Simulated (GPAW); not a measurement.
# Cost against accuracy in the optics of SiO2 (Quartz)

Aim: to see which settings the spectrum of SiO2 (Quartz) depends on, and what each costs.

Calculated with GPAW 26.7.0; DFT, PBE, plane-wave PAW (GPAW data sets), scalar-relativistic, RPA, optical limit.

**1. The starting structure**

The structure is trigonal, space group P3_121 (No. 152). The conventional cell has a = 4.916 Å, b = 4.916 Å, c = 5.409 Å, α = 90.00°, β = 90.00°, γ = 120.00°. Si has 4 O at 1.61 Å nearest. Nearest to O lie 2 Si at 1.61 Å. Farther neighbours and most contacts between anions are not listed.

**2. Ground state**

The self-consistent density comes first; it also tells whether there is a gap, which decides the occupations and the need for a Drude term.

This step: DFT, PBE, plane-wave PAW (GPAW data sets), scalar-relativistic, ground state (GPAW 26.7.0).

Input file gs.py:

```python
from ase import Atoms
from ase.dft.bandgap import bandgap
from gpaw import GPAW, PW, FermiDirac

atoms = Atoms(['Si', 'Si', 'Si', 'O', 'O', 'O', 'O', 'O', 'O'],
              cell=[[4.915800000000, 0.000000000000, 0.000000000000],
                    [-2.457900000000, 4.257207679900, 0.000000000000],
                    [0.000000000000, 0.000000000000, 5.409100000000]],
              scaled_positions=[[0.469700000000, 0.469700000000, 0.000000000000],
                                [0.000000000000, 0.530300000000, 0.666666666700],
                                [0.530300000000, 0.000000000000, 0.333333333300],
                                [0.853800000000, 0.268000000000, 0.452333333300],
                                [0.732000000000, 0.585800000000, 0.785666666700],
                                [0.414200000000, 0.146200000000, 0.119000000000],
                                [0.268000000000, 0.853800000000, 0.547666666700],
                                [0.585800000000, 0.732000000000, 0.214333333300],
                                [0.146200000000, 0.414200000000, 0.881000000000]],
              pbc=[True, True, True])
atoms.calc = GPAW(mode=PW(550), xc='PBE', kpts={'size': (6, 6, 5), 'gamma': True},
                  occupations=FermiDirac(0.05), maxiter=150, txt='gs.txt')
print('energy (eV)', atoms.get_potential_energy())
print('Fermi level (eV)', atoms.calc.get_fermi_level())
print('valence electrons', atoms.calc.get_number_of_electrons())
print('gap (eV)', bandgap(atoms.calc, output=None)[0])
print('direct gap (eV)', bandgap(atoms.calc, direct=True, output=None)[0])
atoms.calc.write('gs.gpw')
```

Run with:

```console
OMP_NUM_THREADS=1 python gs.py
```

Numbers of over 12 decimals in the logs are rounded to 6 here.

Log:

```text
__  _  _
 | _ |_)|_||  |
 |__||  | ||/\| - 26.7.0

Versions:
  Python: 3.12.14
  ASE:    3.29.0
  Numpy:  2.5.5
  Scipy:  1.18.1
  Libxc:  7.0.0

Input parameters:
  mode=PW(ecut=550.0),
  kpts=MonkhorstPack(size=(6, 6, 5), gamma=True),
  maxiter=150,
  occupations=Occupations(name='fermi-dirac', width=0.05, fixmagmom=False),
  xc=XC(name='PBE')

Diagonalizing LCAO Hamiltonian
Converting LCAO to pw mode

[...]
|         31 |        13.644 |     0.000 |
|         32 |        14.525 |     0.000 |

Gap: 6.017 eV
Transition (v -> c):
  (s=0, k=36, n=23, [0.33, 0.33, 0.00]) -> (s=0, k=0, n=24, [0.00, 0.00, 0.00])
Direct/indirect transitions are different
Direct gap: 6.335 eV
Transition at: (s=0, k=0, n=23, [0.00, 0.00, 0.00])

--- standard output ---
energy (eV) -70.347769
Fermi level (eV) 2.684030
valence electrons 48.0
gap (eV) 6.017440
direct gap (eV) 6.334988
[key lines of the parts left out:]
Converged in 9 steps
Free energy:     -70.347769
dipole moment: (-5.236224, -9.069405, -11.523556)  # |e|*Ang
```

It took 1.8 min on 1 thread of Arm Neoverse V1, shared host; peak memory 0.31 GiB.

This step gave:

* energy: -70.3478 eV
* Fermi energy: 2.684 eV
* gap on the k-mesh: 6.017 eV
* direct gap on the mesh: 6.335 eV
* electrons: 48

There is a gap, 6.02 eV on this mesh (points off the mesh can give less), so no carriers' term is needed.

**3. Bands for the response**

At the fixed density, many empty bands are solved on the mesh of the response, since the spectrum sums over them.

This step: DFT, PBE, plane-wave PAW (GPAW data sets), scalar-relativistic, bands at fixed density (GPAW 26.7.0).

Input file nscf.py:

```python
from ase.dft.bandgap import bandgap
from gpaw import GPAW, FermiDirac

calc = GPAW('gs.gpw').fixed_density(kpts={'size': (6, 6, 5), 'gamma': True}, nbands=72, convergence={'bands': 66},
                                    occupations=FermiDirac(0.001), txt='nscf.txt')
print('gap (eV)', bandgap(calc, output=None)[0])
print('direct gap (eV)', bandgap(calc, direct=True, output=None)[0])
print('top band over the Fermi level (eV)', min(calc.get_eigenvalues(kpt=k)[65] for k in range(len(calc.get_ibz_k_points()))) - calc.get_fermi_level())
calc.write('full.gpw', mode='all')
```

Run with:

```console
OMP_NUM_THREADS=1 python nscf.py
```

Log:

```text
Diagonalizing LCAO Hamiltonian
Converting LCAO to pw mode
convergence criteria:
- Maximum integral of absolute [eigenst]ate change: 4e-08 eV^2 / valence electron
maximum number of iterations: 150

SCF iterations
|iter     |      energy | eigst |  dens |
|iter:   1||             | +3.31 |       |
|iter:   2||             | +2.13 |       |
|iter:   3||             | +1.09 |       |
[...]
|iter:  18||             | -6.66 |       |
|iter:  19||             | -7.07 |       |
|iter:  20||             | -7.41c|       |
SCF steps: 20
  __  _  _
 | _ |_)|_||  |
 |__||  | ||/\| - 26.7.0

Versions:
  Python: 3.12.14
  ASE:    3.29.0
  Numpy:  2.5.5
  Scipy:  1.18.1
  Libxc:  7.0.0

Input parameters:
  mode=PW(ecut=550.0),
  convergence={'bands': 66},
  gpts=array([27, 27, 30]),
  kpts=MonkhorstPack(size=(6, 6, 5), gamma=True),
  maxiter=150,
  nbands=72,
  occupations=Occupations(name='fermi-dirac', width=0.001, fixmagmom=False),
  parallel={},
  xc=XC(name='PBE')

--- standard output ---
gap (eV) 6.017440
direct gap (eV) 6.334988
top band over the Fermi level (eV) 26.298507
```

Run time: 8.4 min. Hardware: 1 thread; peak memory 0.46 GiB.

**4. Dielectric function, RPA**

Transitions between filled and empty bands, summed over the zone, give the optical response, so mesh, band count and broadening shape it.

The induced potential is part of this response.

This step: DFT, PBE, plane-wave PAW (GPAW data sets), scalar-relativistic, RPA, optical limit (GPAW 26.7.0).

Input file df.py:

```python
from gpaw.response.df import DielectricFunction

df = DielectricFunction('full.gpw', frequencies={'type': 'nonlinear', 'domega0': 0.03, 'omega2': 8},
                        ecut=50,
                        eta=0.12,
                        nbands=66,
                        txt='df.txt')
for direction in ['x', 'z']:
    df.get_dielectric_function(xc='RPA', direction=direction, filename=f'df_{direction}.csv')
```

Run with:

```console
OMP_NUM_THREADS=1 python df.py
```

Log:

```text
Using integrator: PointIntegrator
NonLinearFrequencyDescriptor(from 0.000 to 48.709 eV, 462 points)
Nonperiodic BCs:  [False False False]
Using integrator: PointIntegrator
NonLinearFrequencyDescriptor(from 0.000 to 48.709 eV, 462 points)
Nonperiodic BCs:  [False False False]

Calculating chi0 body with:
    Ground state adapter containing:
    Number of spins: 1
    Number of kpoints: 180
    Number of irreducible kpoints: 55
    Number of completely occupied states: 24
    Number of partially occupied states: 24

    Linear response parametrization:
    q_c: [0.0, 0.0, 0.0]
[...]
Calculating chi0 optical extensions with:
    Ground state adapter containing:
    Number of spins: 1
    Number of kpoints: 180
    Number of irreducible kpoints: 55
    Number of completely occupied states: 24
    Number of partially occupied states: 24

    Linear response parametrization:
    Number of frequency points: 462
    Planewave cutoff: 50.0
    Number of bands: 66
    Number of planewaves: 85
    Broadening (eta): 0.12
Integrating chi0 head and wings.

Symmetries of q_c:
    Direct symmetries (Uq -> q): 2
    Indirect symmetries (TUq -> q): 2
In total 4 allowed symmetries.

55 groups of equivalent kpoints. 69.444444% reduction.

Integral kind: spectral function wings
```

It took 57 s on 1 thread; peak memory 0.39 GiB.

Numbers from this step:

- electronic dielectric constant ε∞, mean over x, y and z (by symmetry where fewer were run): 2.319

Sum at mesh points, not converged in k; values under the direct gap are tails of Lorentzian lines. Table of Im ε by photon energy; read off at these points:

| photon energy (eV) | E ∥ x | E ∥ z |
| --- | --- | --- |
| 0.00 | 0 | 0 |
| 0.50 | 9.7e-4 | 0.00101 |
| 1.00 | 0.00197 | 0.00205 |
| 1.50 | 0.00301 | 0.00315 |
| 2.00 | 0.00414 | 0.00433 |
| 2.50 | 0.00539 | 0.00564 |
| 3.00 | 0.00681 | 0.00712 |
| 3.50 | 0.00846 | 0.00886 |
| 4.00 | 0.0104 | 0.0110 |
| 4.50 | 0.0129 | 0.0136 |
| 5.00 | 0.0161 | 0.0170 |
| 5.50 | 0.0205 | 0.0216 |
| 6.00 | 0.0272 | 0.0285 |
| 6.50 | 0.0406 | 0.0405 |
| 7.00 | 0.0714 | 0.0689 |
| 7.50 | 0.243 | 0.241 |
| 8.00 | 0.600 | 0.760 |
| 8.50 | 0.695 | 0.703 |
| 9.00 | 1.28 | 1.61 |
| 9.50 | 1.95 | 2.55 |
| 9.68 | 2.23 | 3.07 |
| 10.00 | 2.71 | 2.81 |
| 10.50 | 2.95 | 2.33 |
| 11.00 | 2.37 | 2.27 |
| 11.50 | 1.95 | 1.78 |
| 12.00 | 1.80 | 2.07 |
| 12.50 | 1.89 | 1.77 |
| 13.00 | 1.89 | 2.06 |
| 13.50 | 1.86 | 1.80 |

The Im ε (E ∥ x) has its highest peak at 10.4 eV. 

**5. Scissors of 2 eV**

The gap is opened by hand; the transitions move up and the static response falls.

df.py, as its differences from that of step 4:

```diff
@@ -6,2 +6,3 @@
                         nbands=66,
+                        eshift=2,
                         txt='df.txt')
```

Run with:

```console
OMP_NUM_THREADS=1 python df.py
```

Log:

```text
Using integrator: PointIntegrator
NonLinearFrequencyDescriptor(from 0.000 to 48.709 eV, 462 points)
Nonperiodic BCs:  [False False False]
Using integrator: PointIntegrator
NonLinearFrequencyDescriptor(from 0.000 to 48.709 eV, 462 points)
Nonperiodic BCs:  [False False False]

Calculating chi0 body with:
    Ground state adapter containing:
    Number of spins: 1
    Number of kpoints: 180
    Number of irreducible kpoints: 55
    Number of completely occupied states: 24
    Number of partially occupied states: 24

    Linear response parametrization:
    q_c: [0.0, 0.0, 0.0]
[...]
Calculating chi0 optical extensions with:
    Ground state adapter containing:
    Number of spins: 1
    Number of kpoints: 180
    Number of irreducible kpoints: 55
    Number of completely occupied states: 24
    Number of partially occupied states: 24

    Linear response parametrization:
    Number of frequency points: 462
    Planewave cutoff: 50.0
    Number of bands: 66
    Number of planewaves: 85
    Broadening (eta): 0.12
Integrating chi0 head and wings.

Symmetries of q_c:
    Direct symmetries (Uq -> q): 2
    Indirect symmetries (TUq -> q): 2
In total 4 allowed symmetries.

55 groups of equivalent kpoints. 69.444444% reduction.

Integral kind: spectral function wings
```

Elapsed: 57 s, on 1 thread; peak memory 0.39 GiB.

Read-outs, printed or worked out from the files:

* electronic dielectric constant ε∞, mean over x, y and z (by symmetry where fewer were run): 2.154

The runs together, line E ∥ x. The Im ε, E ∥ x by photon energy; read off at these points:

| photon energy (eV) | base run | scissors of 2 eV |
| --- | --- | --- |
| 0.00 | 0 | 0 |
| 0.50 | 9.7e-4 | 6.0e-4 |
| 1.00 | 0.00197 | 0.00121 |
| 1.50 | 0.00301 | 0.00184 |
| 2.00 | 0.00414 | 0.00251 |
| 2.50 | 0.00539 | 0.00322 |
| 3.00 | 0.00681 | 0.00399 |
| 3.50 | 0.00846 | 0.00485 |
| 4.00 | 0.0104 | 0.00581 |
| 4.50 | 0.0129 | 0.00691 |
| 5.00 | 0.0161 | 0.00820 |
| 5.50 | 0.0205 | 0.00974 |
| 6.00 | 0.0272 | 0.0116 |
| 6.50 | 0.0406 | 0.0140 |
| 7.00 | 0.0714 | 0.0171 |
| 7.50 | 0.243 | 0.0215 |
| 8.00 | 0.600 | 0.0281 |
| 8.50 | 0.695 | 0.0415 |
| 9.00 | 1.28 | 0.0725 |
| 9.50 | 1.95 | 0.239 |
| 10.00 | 2.71 | 0.596 |
| 10.50 | 2.95 | 0.699 |
| 11.00 | 2.37 | 1.27 |
| 11.50 | 1.95 | 1.95 |
| 12.00 | 1.80 | 2.71 |
| 12.42 | 1.86 | 3.04 |
| 12.50 | 1.89 | 2.94 |
| 13.00 | 1.89 | 2.38 |
| 13.50 | 1.86 | 1.96 |

ε∞ goes from 2.32 to 2.15, at about the same cost with the bands' step included (this step alone took 57 s, against 57 s).

The Im ε, E ∥ x (base run) has its highest peak at 10.4 eV. 

**6. Scissors of 3 eV**

df.py, as its differences from that of step 5:

```diff
@@ -6,3 +6,3 @@
                         nbands=66,
-                        eshift=2,
+                        eshift=3,
                         txt='df.txt')
```

Run with:

```console
OMP_NUM_THREADS=1 python df.py
```

Log:

```text
Using integrator: PointIntegrator
NonLinearFrequencyDescriptor(from 0.000 to 48.709 eV, 462 points)
Nonperiodic BCs:  [False False False]
Using integrator: PointIntegrator
NonLinearFrequencyDescriptor(from 0.000 to 48.709 eV, 462 points)
Nonperiodic BCs:  [False False False]

Calculating chi0 body with:
    Ground state adapter containing:
    Number of spins: 1
    Number of kpoints: 180
    Number of irreducible kpoints: 55
    Number of completely occupied states: 24
    Number of partially occupied states: 24

    Linear response parametrization:
    q_c: [0.0, 0.0, 0.0]
[...]
Calculating chi0 optical extensions with:
    Ground state adapter containing:
    Number of spins: 1
    Number of kpoints: 180
    Number of irreducible kpoints: 55
    Number of completely occupied states: 24
    Number of partially occupied states: 24

    Linear response parametrization:
    Number of frequency points: 462
    Planewave cutoff: 50.0
    Number of bands: 66
    Number of planewaves: 85
    Broadening (eta): 0.12
Integrating chi0 head and wings.

Symmetries of q_c:
    Direct symmetries (Uq -> q): 2
    Indirect symmetries (TUq -> q): 2
In total 4 allowed symmetries.

55 groups of equivalent kpoints. 69.444444% reduction.

Integral kind: spectral function wings
```

It took 57 s on 1 thread; peak memory 0.39 GiB.

This step gave:

```
electronic dielectric constant ε∞, mean over x, y and z (by symmetry where fewer were run) : 2.087
```

The Im ε, E ∥ x has structure finer than the step of the table below, so its rows give means over 0.5 eV, whole bins alone (the curve runs from 0 to 14.0 eV). Peaks (eV: height): base run 10.45: 3.02; scissors of 3 eV 13.43: 3.04.

The runs together, line E ∥ x. The Im ε, E ∥ x by photon energy; means over each step:

| photon energy (eV) | base run | scissors of 3 eV |
| --- | --- | --- |
| 0.5 | 9.7e-4 | 4.9e-4 |
| 1.0 | 0.00197 | 9.8e-4 |
| 1.5 | 0.00302 | 0.00149 |
| 2.0 | 0.00415 | 0.00202 |
| 2.5 | 0.00540 | 0.00259 |
| 3.0 | 0.00682 | 0.00319 |
| 3.5 | 0.00847 | 0.00384 |
| 4.0 | 0.0105 | 0.00457 |
| 4.5 | 0.0129 | 0.00538 |
| 5.0 | 0.0162 | 0.00631 |
| 5.5 | 0.0206 | 0.00738 |
| 6.0 | 0.0275 | 0.00864 |
| 6.5 | 0.0417 | 0.0102 |
| 7.0 | 0.0745 | 0.0120 |
| 7.5 | 0.217 | 0.0144 |
| 8.0 | 0.577 | 0.0175 |
| 8.5 | 0.791 | 0.0219 |
| 9.0 | 1.28 | 0.0287 |
| 9.5 | 1.98 | 0.0428 |
| 10.0 | 2.61 | 0.0757 |
| 10.5 | 2.87 | 0.219 |
| 11.0 | 2.35 | 0.577 |
| 11.5 | 1.96 | 0.794 |
| 12.0 | 1.82 | 1.29 |
| 12.5 | 1.89 | 1.98 |
| 13.0 | 1.89 | 2.61 |
| 13.5 | 1.88 | 2.88 |

ε∞ goes from 2.32 to 2.09, at about the same cost with the bands' step included (this step alone took 57 s, against 57 s).

**7. ALDA kernel**

ALDA on top of RPA lets exchange and correlation respond too.

This step: DFT, PBE, plane-wave PAW (GPAW data sets), scalar-relativistic, linear-response TDDFT with the ALDA kernel, optical limit (GPAW 26.7.0).

Input file df.py:

```python
from gpaw.response.df import DielectricFunction

df = DielectricFunction('full.gpw', frequencies={'type': 'nonlinear', 'domega0': 0.03, 'omega2': 8},
                        ecut=50,
                        eta=0.12,
                        nbands=66,
                        txt='df.txt')
for direction in ['x', 'z']:
    df.get_dielectric_function(xc='ALDA', direction=direction, filename=f'df_{direction}.csv')
```

Run with:

```console
OMP_NUM_THREADS=1 python df.py
```

Log:

```text
Using integrator: PointIntegrator
NonLinearFrequencyDescriptor(from 0.000 to 48.709 eV, 462 points)
Nonperiodic BCs:  [False False False]
Using integrator: PointIntegrator
NonLinearFrequencyDescriptor(from 0.000 to 48.709 eV, 462 points)
Nonperiodic BCs:  [False False False]

Calculating chi0 body with:
    Ground state adapter containing:
    Number of spins: 1
    Number of kpoints: 180
    Number of irreducible kpoints: 55
    Number of completely occupied states: 24
    Number of partially occupied states: 24

    Linear response parametrization:
    q_c: [0.0, 0.0, 0.0]
[...]
Calculating chi0 optical extensions with:
    Ground state adapter containing:
    Number of spins: 1
    Number of kpoints: 180
    Number of irreducible kpoints: 55
    Number of completely occupied states: 24
    Number of partially occupied states: 24

    Linear response parametrization:
    Number of frequency points: 462
    Planewave cutoff: 50.0
    Number of bands: 66
    Number of planewaves: 85
    Broadening (eta): 0.12
Integrating chi0 head and wings.

Symmetries of q_c:
    Direct symmetries (Uq -> q): 2
    Indirect symmetries (TUq -> q): 2
In total 4 allowed symmetries.

55 groups of equivalent kpoints. 69.444444% reduction.

Integral kind: spectral function wings
```

Elapsed: 72 s, on 1 thread; peak memory 0.75 GiB.

Numbers from this step:

* electronic dielectric constant ε∞, mean over x, y and z (by symmetry where fewer were run): 2.374

The runs together, line E ∥ x. Im ε, E ∥ x against photon energy; read off at these points:

| photon energy (eV) | base run | ALDA kernel |
| --- | --- | --- |
| 0.00 | 0 | 0 |
| 0.50 | 9.7e-4 | 0.00102 |
| 1.00 | 0.00197 | 0.00207 |
| 1.50 | 0.00301 | 0.00317 |
| 2.00 | 0.00414 | 0.00436 |
| 2.50 | 0.00539 | 0.00567 |
| 3.00 | 0.00681 | 0.00716 |
| 3.50 | 0.00846 | 0.00890 |
| 4.00 | 0.0104 | 0.0110 |
| 4.50 | 0.0129 | 0.0136 |
| 5.00 | 0.0161 | 0.0169 |
| 5.50 | 0.0205 | 0.0216 |
| 6.00 | 0.0272 | 0.0285 |
| 6.50 | 0.0406 | 0.0425 |
| 7.00 | 0.0714 | 0.0742 |
| 7.50 | 0.243 | 0.251 |
| 8.00 | 0.600 | 0.626 |
| 8.50 | 0.695 | 0.717 |
| 9.00 | 1.28 | 1.35 |
| 9.50 | 1.95 | 2.06 |
| 10.00 | 2.71 | 2.86 |
| 10.38 | 3.01 | 3.13 |
| 10.50 | 2.95 | 3.01 |
| 11.00 | 2.37 | 2.38 |
| 11.50 | 1.95 | 2.01 |
| 12.00 | 1.80 | 2.02 |
| 12.50 | 1.89 | 2.15 |
| 13.00 | 1.89 | 2.06 |
| 13.50 | 1.86 | 2.03 |

ε∞ goes from 2.32 to 2.37, at about the same cost with the bands' step included (this step alone took 72 s, against 57 s).

The Im ε, E ∥ x (base run) has its highest peak at 10.4 eV. 

[end of part 1 of 2]

[Machine, clock and banner lines and Python warnings are left out of the logs.]

[Logs are printed without paths, hosts, clocks, repeated set-up lines and the standing remarks that a program may print on its own settings, such as how far it seeks lower states.]

[Hosts, paths, dates, database ids (printed as entryN), source tags and the programs' standing remarks are cut or masked in the printed files.]
